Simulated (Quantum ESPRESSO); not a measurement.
# LiF (Griceite): electronic free energy of the static lattice less the lowest against volume, fitted and tested on a withheld row

System: LiF (Griceite), 1 Li and 1 F in the cell, space group Fm-3m. From the study “LiF (Griceite): a mode Grüneisen parameter, worked out”.

Method: DFT LDA, scalar-relativistic, plane waves, GBRV ultrasoft pseudopotentials (Quantum ESPRESSO 7.5). Settings shared by all rows: cutoff 55 Ry, 12×12×12 k-mesh, fixed occupations, SCF threshold 1.00e-12 Ry.

Each row is one run; the cell is scaled evenly and the fractional positions agree within 0.0002.

The table, with one value held back (times on 4 MPI ranks of Arm Neoverse V2, shared host):

```
volume (Å³/atom)  electronic free energy of the static lattice less the lowest (meV/atom)   time
          7.0337                                                                    8.223    2 s
          7.2582                                                                        ?  2.2 s
          7.4827                                                                    0.000  2.1 s
          7.7071                                                                    1.669    2 s
          7.9316                                                                    6.458  2.1 s
```

What electronic free energy of the static lattice less the lowest should the row at volume = 7.2582 Å³/atom hold? Fit a suitable law to the other rows.

**Law.** Energy against volume follows the Birch–Murnaghan form, which is a polynomial in the Eulerian strain: second order (which fixes B′ at 4), a parabola in t = (V/7.4827)^(−2/3) − 1. In symbols, E = c0 + c1 t + c2 t², with electronic free energy of the static lattice less the lowest in meV/atom.

**Fit.** Least squares on 4 rows gives c0 = 0.0048283, c1 = 3.68811 and c2 = 4545.08.

```
volume (Å³/atom)          t  computed     fit  computed − fit
          7.0337   0.042117     8.223  8.2223          0.0007
          7.4827          0     0.000  0.0048         -0.0048
          7.7071  -0.019506     1.669  1.6622          0.0068
          7.9316  -0.038096     6.458  6.4607         -0.0027
```

The slope vanishes at t = -4.06e-4, so the minimum lies at V = 7.4827 × (1 + t)^(−3/2) = 7.487 Å³/atom. There B = V d²E/dV² = (4/9)(1 + t)² (d²E/dt²) / V = 86.4 GPa.

**Prediction.** At volume = 7.2582 Å³/atom, t = 0.020515, so the law predicts 1.9934 meV/atom. The computed value is 1.961 meV/atom, 0.0324 below the prediction. The row lies between fitted rows, so this is an interpolation.

[Host names and launcher messages were left out of these logs when they were recorded.]

[Logs are printed without paths, hosts, clocks, repeated set-up lines and the standing remarks that a program may print on its own settings, such as how far it seeks lower states.]

[Hosts, paths, dates, database ids (printed as entryN), source tags and the programs' standing remarks are cut or masked in the printed files.]
